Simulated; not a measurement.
# The self-interstitial Mg_i (6-fold void) in MgH2 (Pbcn) at charge +2

Aim: the structure, spin and electronic states of Mg_i (6-fold void) in MgH2 (Pbcn) with charge +2. The model is a cell of 96 host atoms with 1 Mg put in.

Program: an electronic-structure code. Level of theory: plane-wave PAW DFT, PBEsol; relaxation and single points of a defect supercell at fixed charge in a uniform background. Results are calculated unless marked as measured.

## (1) The starting structure

The cell holds 97 atoms: 33 Mg and 64 H. Cell: a = 8.952 Å, b = 10.787 Å, c = 9.789 Å, α = 90.0°, β = 90.0°, γ = 90.0°. It derives from MgH2 (space group Pbcn). Nearest the centre at fractional (0.255, 0.313, 0.118): Mg97 at 0.00 Å, H10 at 1.93 Å, H11 at 1.93 Å, H19 at 1.93 Å, H8 at 1.96 Å, H5 at 1.97 Å, H6 at 2.10 Å, Mg50 at 2.21 Å. The cell carries charge +2.

Known beforehand: the electronic dielectric constant, (4.23, 4.33, 4.34), and the static one, (11.82, 11.40, 11.83), from a response run on this crystal (DFPT, PBEsol) at that run's own cell.

The cell's shortest repeat is 9.0 Å.

## (2) Geometry, PBEsol

Each atom starts 0.05 Å or so off its site in a random direction. Forces are taken at one point at (¼, ¼, ¼). The cell holds 2 electrons fewer than the neutral one, with a uniform background that keeps it neutral on the whole.

File qp2.relax/input.yaml:

```yaml
crystal:
  lattice:
    - [4.47603151, 0.0, 0.0]
    - [0.0, 5.39366888, 0.0]
    - [0.0, 0.0, 4.89464524]
  atoms:
    - { symbol: Mg, position: [0.5, 0.83046813, 0.75] }
    - { symbol: Mg, position: [0.0, 0.66953187, 0.25] }
    - { symbol: Mg, position: [0.5, 0.16953187, 0.25] }
    - { symbol: Mg, position: [0.0, 0.33046813, 0.75] }
    - { symbol: H, position: [0.72999586, 0.8939272, 0.42110026] }
    - { symbol: H, position: [0.22999586, 0.6060728, 0.57889974] }
    - { symbol: H, position: [0.77000414, 0.6060728, 0.92110026] }
    - { symbol: H, position: [0.27000414, 0.8939272, 0.07889974] }
    - { symbol: H, position: [0.72999586, 0.1060728, 0.92110026] }
    - { symbol: H, position: [0.22999586, 0.3939272, 0.07889974] }
    - { symbol: H, position: [0.77000414, 0.3939272, 0.42110026] }
    - { symbol: H, position: [0.27000414, 0.1060728, 0.57889974] }
  supercell: [2, 2, 2]
  defects:
    - { interstitial: { symbol: Mg, position: [0.255245, 0.312517, 0.117959] } }
total_charge: 2
basis:
  ecutwfc: 420
  xc_grid: 2
hamiltonian:
  xc: pbesol
kpoints:
  mp_grid: { grid: [1, 1, 1], shift: [0.25, 0.25, 0.25] }
scf:
  occupations: { method: fixed }
  max_iter: 80
output:
  forces: true
  charged_corrections: { epsilon: [4.23, 4.33, 4.34], static_epsilon: [11.82, 11.4, 11.83] }
relax:
  f_tol: 0.02
  max_steps: 80
  random_displacement: { amplitude: 0.05, seed: 1977 }
checkpoint:
  write: "../qp2.relax.run"
  compress: false
  write_wavefunctions: true
  write_every: 100000
```

The run is started by

```bash
$ dft run input.yaml --threads 4 --pin off --max-ram 7536MiB --backend cpu --events-out ev --progress --plain --runs-dir out
```

Numbers of over 12 decimals in the logs are rounded to 6 here.

Log:

```text
[... repeated set-up lines and file paths are left out, and long positions are rounded to six places ...]
Engine: dft, aarch64-unknown-linux-gnu
Pseudopotentials: kind: paw
Pseudopotential: Mg, paw, valence charge 10, recommended cutoff 420 eV (normal), Mg.paw
Pseudopotential: H, paw, valence charge 1, recommended cutoff 420 eV (normal), H.paw
Functional definition: PBEsol
  exchange = pbesol_x
  correlation = pbesol_c
Crystal: 97 atoms, lattice volume = 945.341 Å³
Basis set: ecut = 420 eV, 18469 PW (Γ), exchange–correlation on 120×150×144 points (8 copies of the dense FFT grid, shifted against one another)
Bands: 293, of which v1, the nominal top of the filled ones, is band 196 counted from 1 (195 counted from 0)
Symmetry: 1 space group operations
k-points: 1
Non-local potential: Mg, projectors of the file, l = 0: 3, l = 1: 2, l = 2: 1
Non-local potential: H, projectors of the file, l = 0: 2, l = 1: 1
PAW form: soft (Blöchl's): semilocal exchange-correlation on the pseudo side does not see the compensation charge
PAW frozen core: Mg, regenerated for the run's functional, and the local potential with it (the file was generated under x = pbe(κ = 0.804, μ = 0.219515), c = pbe(β = 0.066725))
PAW one-centre angular grid: Mg, 110 points (default); XC on 64 Gauss nodes
PAW one-centre angular grid: H, 110 points (default); XC on 64 Gauss nodes
Initial density: superposition of atomic densities (neutral atoms scaled as one to the charged cell's electrons: chi_scale 0, normalization atom), corrected by the library's trained network
Initial wavefunctions: pseudopotential atomic-orbital guess
Functional: x = pbesol(κ = 0.804, μ = 0.123457), c = pbesol(β = 0.046)
SCF iter   1: F=—  HF=-64123.119369 eV  |F-HF|=—  |Δ(HF+E_count)|=         —  Δρ=1.33e-2  dr2=1.47e0  ethr=1.77e-3  ⟨swp⟩=6.0  Hψ=829  notcnv=0  defer=94
preconditioner: auto → Resta (q_TF=auto, 2.356 Å⁻¹)  ε∞=2.6  [insulator: Δε(μ)=3.359 eV  Ē_g=10.781 eV  n_scr=208 (ndim 8)  ℏωp=13.7 eV  f_vac=0.000  ε∞_Penn≈2.6]
SCF iter   2: F=—  HF=-64122.582478 eV  |F-HF|=—  |Δ(HF+E_count)|=   5.37e-1  Δρ=5.98e-3  dr2=3.39e-1  ethr=3.76e-4  ⟨swp⟩=3.0  Hψ=314  notcnv=0  defer=93
SCF iter   3: F=—  HF=-64122.431652 eV  |F-HF|=—  |Δ(HF+E_count)|=   1.51e-1  Δρ=7.93e-4  dr2=6.16e-3  ethr=8.64e-5  ⟨swp⟩=4.0  Hψ=273  notcnv=0  defer=95
SCF iter   4: F=—  HF=-64122.431160 eV  |F-HF|=—  |Δ(HF+E_count)|=   4.92e-4  Δρ=2.06e-4  dr2=2.60e-4  ethr=1.57e-6  ⟨swp⟩=3.0  Hψ=491  notcnv=0  defer=95
iter 5 did not close the SCF: its close was put off for the readings that it lacked (scf_convergence_deferred on its scf_iter line)
SCF iter   5: F=-64122.431172 eV  HF=-64122.431171 eV  |F-HF|=5.11e-7  |Δ(HF+E_count)|=   1.08e-5  Δρ=2.23e-5  dr2=4.44e-6  ethr=6.63e-8  ⟨swp⟩=2.0  Hψ=355  notcnv=0  defer=95
SCF iter   6: F=-64122.431172 eV  HF=-64122.431172 eV  |F-HF|=8.25e-8  |Δ(HF+E_count)|=   1.29e-6  Δρ=6.30e-6  dr2=3.58e-7  ethr=1.13e-9  ⟨swp⟩=2.0  Hψ=733  notcnv=0
SCF 1 converged in 6 iterations: F = -64122.431172 eV  dr2 = 3.58e-7
  greatest PAW one-centre occupation: 1.000 electrons in one spin orbital (limit 2), on the Mg atom at site 96 (counted from 0), in its partial waves of l = 1
relax step   1: F+E_penalty+E_count = -64122.43117221 eV  Δ(F+E_penalty+E_count) = +0.000e0 eV  max|allowed force component| = 4.092e0 eV/Å  Δτ_max = 0.0000 Å  (6 SCF iters, dr2 threshold 1.00e-5 eV, accepted)
[... the SCF cycles and remarks between the steps are left out from here to the last step ...]
relax step   2: F+E_penalty+E_count = -64124.88704372 eV  Δ(F+E_penalty+E_count) = -2.456e0 eV  max|allowed force component| = 1.362e0 eV/Å  Δτ_max = 0.1983 Å  (5 SCF iters, dr2 threshold 1.00e-4 eV, accepted)
relax step   3: F+E_penalty+E_count = -64125.44510868 eV  Δ(F+E_penalty+E_count) = -5.581e-1 eV  max|allowed force component| = 1.756e-1 eV/Å  Δτ_max = 0.2000 Å  (5 SCF iters, dr2 threshold 1.00e-4 eV, accepted)
relax step   4: F+E_penalty+E_count = -64125.46343982 eV  Δ(F+E_penalty+E_count) = -1.833e-2 eV  max|allowed force component| = 9.685e-3 eV/Å  Δτ_max = 0.0420 Å  (5 SCF iters, dr2 threshold 1.93e-6 eV, accepted)
iter 1 solved again at ethr=2.00e-11 eV; its pass at ethr=3.10e-3 eV (dr2=7.85e-8 eV) is discarded
SCF iter   1: F=—  HF=-64125.463305 eV  |F-HF|=—  |Δ(HF+E_count)|=         —  Δρ=3.49e-6  dr2=7.86e-8  ethr=2.00e-11  ⟨swp⟩=1.0  Hψ=664  notcnv=0  defer=93
SCF iter   2: F=—  HF=-64125.463440 eV  |F-HF|=—  |Δ(HF+E_count)|=   1.34e-4  Δρ=1.73e-6  dr2=2.62e-8  ethr=2.00e-11  ⟨swp⟩=4.0  Hψ=753  notcnv=0
SCF iter   3: F=-64125.463440 eV  HF=-64125.463440 eV  |F-HF|=1.75e-9  |Δ(HF+E_count)|=   1.30e-8  Δρ=5.54e-7  dr2=3.26e-9  ethr=6.68e-12  ⟨swp⟩=2.0  Hψ=693  notcnv=0
SCF 5 converged in 3 iterations: F = -64125.463440 eV  dr2 = 3.26e-9
relax step   5: F+E_penalty+E_count = -64125.46343984 eV  Δ(F+E_penalty+E_count) = -2.410e-8 eV  max|allowed force component| = 9.661e-3 eV/Å  Δτ_max = 0.0000 Å  (3 SCF iters, accepted)
NSCF: frozen V_eff on 1 k-points
the band table was solved once a step of the walk had ended and its energy, with any forces and stress, was formed, with the checks that follow a solve (1359 applications of the Hamiltonian). They found nothing against the state; [...]
SCF converged after 3 iterations
Free energy (F): -64125.463440 eV
Harris-Foulkes:  -64125.463440 eV  (|F-HF|=1.75e-9)
Internal energy: -64125.463440 eV  (E = F + TS)
E sigma→0 (E₀):  -64125.463440 eV
Fermi energy:    2.283210 eV
--- Per-component energies (eV) ---
  E_band       = -12158.123686
  E_kinetic    = 3376.946060
  E_local      = -55966.951408  (includes V_loc(G=0)·N_el)
  E_nonlocal   = 3249.147399
  E_hartree    = 20029.012237
  E_xc         = -1512.849797
  E_vxc        = -1966.236004  (∫ρ·V_xc dr)
  E_paw        = -9303.621112  (= ΣΔE_a)
  E_vpaw       = -908.976483  (= ΣTr[D̂ρ^β])
  E_aug_tail   = -0.078625  (compensation charges beyond the density's cutoff)
  E_ewald      = -23999.010649
  E_core_change = 1.942455  (= ΣΔE_core)
  E_smearing   = -0.000000  (= −TS)
  E_closure    = -0.000000  (closes the sum)
  E_deformation_potential = 21.211923  (in the stress; not in F)
  Σ components = -64125.463440   (vs F -64125.463440, Δ=0.00e0)
--- Forces (eV/Å), atoms counted from 1 ---
  atom   1  Mg    -0.00372100    -0.00487645    -0.00038922
  atom   2  Mg     0.00966083     0.00265755     0.00077830
  atom   3  Mg     0.00036170     0.00200277     0.00134524
  [... 1 atom left out ...]
  atom   5  H      0.00803224     0.00075401    -0.00215932
  atom   6  H     -0.00200977     0.00362501     0.00246403
  [... 1 atom left out ...]
  atom   8  H     -0.00589379    -0.00019567     0.00201591
  [... 1 atom left out ...]
  atom  10  H     -0.00352514    -0.00332253    -0.00028538
  atom  11  H      0.00210054    -0.00188858     0.00132460
  [... 7 atoms left out ...]
  atom  19  H      0.00464073     0.00317758    -0.00289140
  [... 30 atoms left out ...]
  atom  50  Mg    -0.00944599     0.00130129     0.00072250
  [... 46 atoms left out ...]
  atom  97  Mg    -0.00030616     0.00176496    -0.00018772
  max |Σ_I F_I| component: 2.42e-6 eV/Å
--- Charged-cell corrections in eV (Makov–Payne, q = +2.000 e, ε = [11.820, 11.400, 11.830]) ---
  F (periodic)     = -64125.463440  (uncorrected; the corrections below are reported, never added to it)
  E_corr1          = +0.705005  (monopole, q²α_M/2ε̄L, of the cell on which ε is isotropic)
  F Makov-Payne    = -64124.758434  (F + E_corr1; no measured alignment; for a localised charge, not one spread in a band: unchecked)
  no potential alignment in this run, which stands beside a crystal: run the host's input off dft write-host-input, and read the two finished runs by dft place-levels (neither reads a slab, a wire or a sheet, whose cell leaves a vacuum)
--- Band table (eV) ---
  k-point 0: bands = ["-71.3134", "-71.3103", "-71.0729", "-71.0345", [... 285 left out ...] "13.3252", "13.5174", "13.5665", "13.6233"]
--- Relaxed structure (5 steps of the walk, 5 accepted, 0 SCFs on fresh bases) ---
  F+E_penalty+E_count = -64125.46343984 eV   max|allowed force component| = 9.661e-3 eV/Å
  atoms:
    - { symbol: Mg, position: [0.247562, 0.423944, 0.390660] }
    - { symbol: Mg, position: [-0.048607, 0.341585, 0.120229] }
    - { symbol: Mg, position: [0.249563, 0.046120, 0.124902] }
    [... 1 atom left out ...]
    - { symbol: H, position: [0.365176, 0.430244, 0.206266] }
    - { symbol: H, position: [0.114809, 0.311570, 0.277235] }
    [... 1 atom left out ...]
    - { symbol: H, position: [0.133741, 0.430292, 0.043944] }
    [... 1 atom left out ...]
    - { symbol: H, position: [0.116017, 0.184738, 0.050588] }
    - { symbol: H, position: [0.383214, 0.184495, 0.199067] }
    [... 7 atoms left out ...]
    - { symbol: H, position: [0.384019, 0.311455, 0.972827] }
    [... 30 atoms left out ...]
    - { symbol: Mg, position: [0.547702, 0.341700, 0.129583] }
    [... 46 atoms left out ...]
    - { symbol: Mg, position: [0.249527, 0.301689, 0.125100] }
```

Elapsed: 52 s, on 4 threads of Arm Neoverse V1, shared host; peak memory 1.7 GiB.

Relaxation path:

```csv
step,energy less that of the first step (eV),largest force component (eV/Å)
1,0.0000,4.0921
2,-2.4559,1.3620
3,-3.0139,0.1756
4,-3.0323,0.0097
5,-3.0323,0.0097
```

The atoms that moved most (Å, from the sites as typed, ahead of the random displacement, the mean shift of all atoms taken out):

| atom | dx | dy | dz | length |
| --- | --- | --- | --- | --- |
| Mg50 | 0.432 | 0.079 | 0.045 | 0.442 |
| Mg2 | -0.430 | 0.078 | -0.047 | 0.439 |
| Mg3 | 0.001 | -0.412 | -0.001 | 0.412 |
| Mg13 | 0.017 | 0.099 | -0.153 | 0.183 |
| Mg1 | -0.017 | 0.098 | 0.153 | 0.183 |
| H8 | -0.006 | -0.175 | 0.044 | 0.181 |
| H5 | 0.007 | -0.176 | -0.042 | 0.181 |
| H11 | -0.011 | -0.130 | -0.112 | 0.172 |

The largest force component ends at 0.0097 eV/Å, within the tolerance of 0.02 eV/Å. The energy fell by 3.03 eV, counted from the randomly displaced start.

Neighbours of Mg97 at the end:

```
atom  distance (Å)
 H10         1.885
 H11         1.885
  H5         1.904
  H8         1.905
 H19         1.919
  H6         1.919
 Mg2         2.704
Mg50         2.704
 Mg3         2.757
```

(Continued in part 2 of 2.)

[Logs are printed without paths, hosts, clocks, repeated set-up lines and the standing remarks that a program may print on its own settings, such as how far it seeks lower states.]

[Hosts, paths, dates, database ids (printed as entryN), source tags and the programs' standing remarks are cut or masked in the printed files.]

[A defect's name tells the site on which it was built; relaxed atoms can leave that site.]

[For some hosts the program warned that the k-mesh of the response run may be too coarse for force constants and the static dielectric constant; such warnings are not shown here.]
